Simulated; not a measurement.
# Li_i (4-fold void) (−1) in a 88-atom cell of Li5SbO5 (C2/m), part 3 of 3

Aim: the structure, spin and electronic states of Li_i (4-fold void) in Li5SbO5 (C2/m) with charge −1. The model is a cell of 88 host atoms with 1 Li put in.

Plane-wave PAW DFT, PBEsol and r2SCAN; relaxation and single points of a defect supercell at fixed charge in a uniform background.

So far. Step 3 (Levels and charges at this geometry): Under PBEsol at the first k-point of a 2×2×2 shifted mesh, the highest filled state is spread over 8 of 89 atoms, and the lowest empty one, 1.53 eV above it, is spread over 50 of 89 atoms.

## (4) Levels and charges at this geometry, r2SCAN

Level of this step: plane-wave PAW DFT, r2SCAN; single point of a charged defect supercell on the structure relaxed with PBEsol.

r2SCAN on the same structure is run to see how far the result rests on the functional, though not on the errors that semilocal functionals share; the sampling changes too, to one point at (¼, ¼, ¼), so differences hold both changes. This run also reports how far each state near the gap is spread.

The sampling is now one point at (¼, ¼, ¼).

Contents of qm1.r2scan/input.yaml:

```yaml
crystal:
  checkpoint: "../qm1.relax.run"
  host: checkpoint
total_charge: -1
basis:
  ecutwfc: 500
  xc_grid: 2
hamiltonian:
  xc: r2scan
kpoints:
  mp_grid: { grid: [1, 1, 1], shift: [0.25, 0.25, 0.25] }
scf:
  occupations: { method: fermi_dirac, width: 0.01 }
  max_iter: 100
output:
  forces: true
  eigenvalues: true
  charged_corrections:
    epsilon: [3.28, 3.42, 3.24]
    static_epsilon: [[14.06, 0.0, 0.71], [0.0, 11.71, 0.0], [0.71, 0.0, 10.3]]
    defect_position: [0.242796, 0.242796, 0.293623]
  eigenstates: { localisation: true }
  populations: true
  band_densities: [{ bands: [v1, v1] }, { bands: [c1, c1] }]
  write_density: true
  write_potential: true
  volumetric_format: npy
checkpoint:
  write: "../qm1.r2scan.run"
  compress: false
  write_wavefunctions: false
  write_every: 100000
```

On the command line:

```sh
> dft run input.yaml --threads 4 --pin off --max-ram 7536MiB --backend cpu --events-out ev --progress --plain --runs-dir out
```

Numbers of over 12 decimals in the logs are rounded to 6 here.

The log of the run:

```text
[...]
Crystal: 89 atoms, lattice volume = 855.080 Å³
Basis set: ecut = 500 eV, 21709 PW (Γ), exchange–correlation on 160×160×180 points (8 copies of the dense FFT grid, shifted against one another)
Bands: 331, of which v1, the nominal top of the filled ones, is band 242 counted from 1 (241 counted from 0)
Symmetry: 1 space group operations
[...]
k-points: 1
[...]
SCF iter   1: F=—  HF=-83210.386929 eV  |F-HF|=—  |Δ(HF+E_count)|=         —  Δρ=8.86e-3  dr2=1.17e0  dr2_τ=2.73e0  ethr=1.77e-3  ⟨swp⟩=5.0  Hψ=1272  notcnv=0  defer=65
[...]
SCF iter  10: F=-83212.637730 eV  HF=-83212.637730 eV  |F-HF|=2.14e-9  |Δ(HF+E_count)|=   7.79e-8  Δρ=1.86e-6  dr2=2.75e-8  dr2_τ=3.05e-9  ethr=2.07e-11  ⟨swp⟩=21.0  Hψ=3184  notcnv=0
SCF 1 converged in 10 iterations: F = -83212.637730 eV  dr2 = 2.75e-8
[...]
SCF converged after 10 iterations
Free energy (F): -83212.637730 eV
[...]
[... 1 atom left out ...]
  atom  53  O      0.03450305    -0.03361126     0.08124411
  [... 35 atoms left out ...]
  atom  89  Li    -0.01065605    -0.00480501    -0.00789141
  max |Σ_I F_I| component: 8.64e-3 eV/Å
[...]
--- Band table (eV) ---
[...]
--- Löwdin populations: 89 sites ---
  site symbol       q [e]
     0     Li      2.2576
     1     Li      2.2292
     2     Li      2.2636
     3     Li      2.2433
  [... 19 atoms left out ...]
    23     Li      2.2516
  [... 4 atoms left out ...]
    28      O      7.1952
  [... 1 atom left out ...]
    30      O      7.1301
  [... 14 atoms left out ...]
    45     Li      2.2495
  [... 4 atoms left out ...]
    50      O      7.1454
  [... 1 atom left out ...]
    52      O      7.2058
  [... 35 atoms left out ...]
    88     Li      2.2568
  spilling = 0.009231 (of n_electrons = 484.000000)
--- Band densities, each state counted as filled ---
  window                                       electrons  max residual (eV)  cut levels
  bands: [v1, v1]                               2.000000             2.1e-9           0
  bands: [c1, c1]                               2.000000             1.2e-4           0
[key lines of the parts left out:]
Fermi energy:    8.030793 eV
```

Wall time 63 s (4 threads of Arm Neoverse V1, shared host); peak memory 2.4 GiB; 4 min of CPU time.

Under r2SCAN at one point at (¼, ¼, ¼) the largest force component on this structure is 0.26 eV/Å, so it isn't at rest in these settings.

Under r2SCAN at one point at (¼, ¼, ¼), the highest filled state is spread over 7 of 89 atoms, and the lowest empty one, 1.91 eV above it, is spread over 50 of 89 atoms.

Smooth density of the highest filled band in the ac plane at fractional y = 0.243, through the centre, with atoms of O and Li within 0.45 Å of it.

Ten steps, logarithmic in the rise over the least value, from '_' (0.00 × 1e-2 Å⁻³) to '@' (1.11 × 1e-2 Å⁻³), each cell a mean:
```
____________..::__________________..____..====..__________
______________________________....::....__________________
______________________________..::::::..__________________
______________..........______..::::::....________________
______....::::::::::::......__............________________
__..::----------::::::::::..............__________________
--++++++++==--------::::::::::::........__________....__..
##%%%%##**==--::::::::::::::::::::....__________........==
@@@@@@##++--::..........::::::::::....______________..++##
@@@@%%**--....::__....::::::::::....____....__......++##@@
%%##++::__::++++==::::::::::::::......::--++====..::++##%%
==--____..--++==--::::::::------::....::++**##++..::==++++
__________..::..__..::--==++++==::......::--==::__..::::..
____..____________..::==**##**==::..______________________
____..__..__....__::--==****==::..________________________
++**++==--::::..::::----==--::________......__......::--==
%%@@%%##++==--------::::::..______..............::--==**##
@@@@%%##++==------::::....________............::::==++##%%
####**++==----::::......__________....____......::--++**##
======----::::......____________________________....::--==
............______________________________________________
____________________________________________..::::....____
____________..--::________________________..====::..______
____________::--..______________________..==++::__________
```
Columns run along a (10.5 Å), rows up along c (11.6 Å). Atoms in or near the plane, at fractional coordinates: O at (0.25, 0.02), O at (0.25, 0.54), O at (0.76, 0.02), O at (0.75, 0.53), Li at (0.21, 0.36).

From the caveats of place-levels on the PBEsol run of this state at a 2×2×2 shifted mesh, each cut to its opening words:

- charge −1: the far atoms show a dipole or second moment of the defect's charge, for which the correction takes or leaves out 1.057 eV: further moments aren't read, and [...]
- charge −1: its displacements don't fall off away from the defect: farther atoms stand 0.09 Å off the host's places

## (5) What came out

* charge: −1
* total moment: none, the run has no spin polarisation
* energy gained in the first finished relaxation of this state as set up: 3.24 eV, from the start as set up
* largest displacement from the places given at the start (PBEsol): 1.40 Å
* neighbours of Li89 (PBEsol): O 1.95, O 2.02, O 2.08, Li 2.16, O 2.18, Li 2.24 Å
* correction by place-levels, image charge and alignment (PBEsol): 0.10 eV
* highest filled state at the first k-point (PBEsol, 2×2×2 shifted mesh): spread over 8 of 89 atoms
* lowest empty state at the first k-point (PBEsol, 2×2×2 shifted mesh): 1.53 eV above it, spread over 50 of 89 atoms
* highest filled state at the first k-point (r2SCAN, one point at (¼, ¼, ¼)): spread over 7 of 89 atoms
* lowest empty state at the first k-point (r2SCAN, one point at (¼, ¼, ¼)): 1.91 eV above it, spread over 50 of 89 atoms

In words: At charge −1 the cell relaxes by 3.24 eV from its start (a figure that depends in part on that start) in its first finished relaxation; after the last one (PBEsol) atoms stand up to 1.40 Å from the places given at the start; at the first k-point (PBEsol, 2×2×2 shifted mesh) the highest filled state is spread over 8 of 89 atoms and the lowest empty one lies 1.53 eV above it. place-levels (PBEsol) holds charge −1 at 0 μB, and puts (0/−1) at 2.89 eV (with band filling) (no change of the lowest state) above the valence top, with a gap of 3.13 eV. The energy fell by 3.235 eV from the randomly displaced start; against the sites as typed, O85 ends farthest off, by 1.40 Å, once the mean shift is taken out. Li89 ends 0.87 Å from where it was put, so the defect's name tells the start alone. Atoms in the farther half of the cell moved by 0.12 Å (median): the host may distort by itself, the coarse k-points may move its atoms, or the cell is too small for the defect's strain, so these moves and energies may not be those of an isolated defect. Against a neutral run at the same places, place-levels reads the difference in charge as narrow (1.10 Å where it is widest against the cell, wide from 1.28 Å); the carrier so read can be that of either run. Keep in mind (PBEsol results): the images are only 8.1 Å apart; PBEsol makes the gap too small and tends to spread out bound carriers; spin–orbit coupling, which can matter with heavy atoms, is left out.

[Logs are printed without paths, hosts, clocks, repeated set-up lines and the standing remarks that a program may print on its own settings, such as how far it seeks lower states.]

[Hosts, paths, dates, database ids (printed as entryN), source tags and the programs' standing remarks are cut or masked in the printed files.]

[A defect's name tells the site on which it was built; relaxed atoms can leave that site.]

[For some hosts the program warned that the k-mesh of the response run may be too coarse for force constants and the static dielectric constant; such warnings are not shown here.]
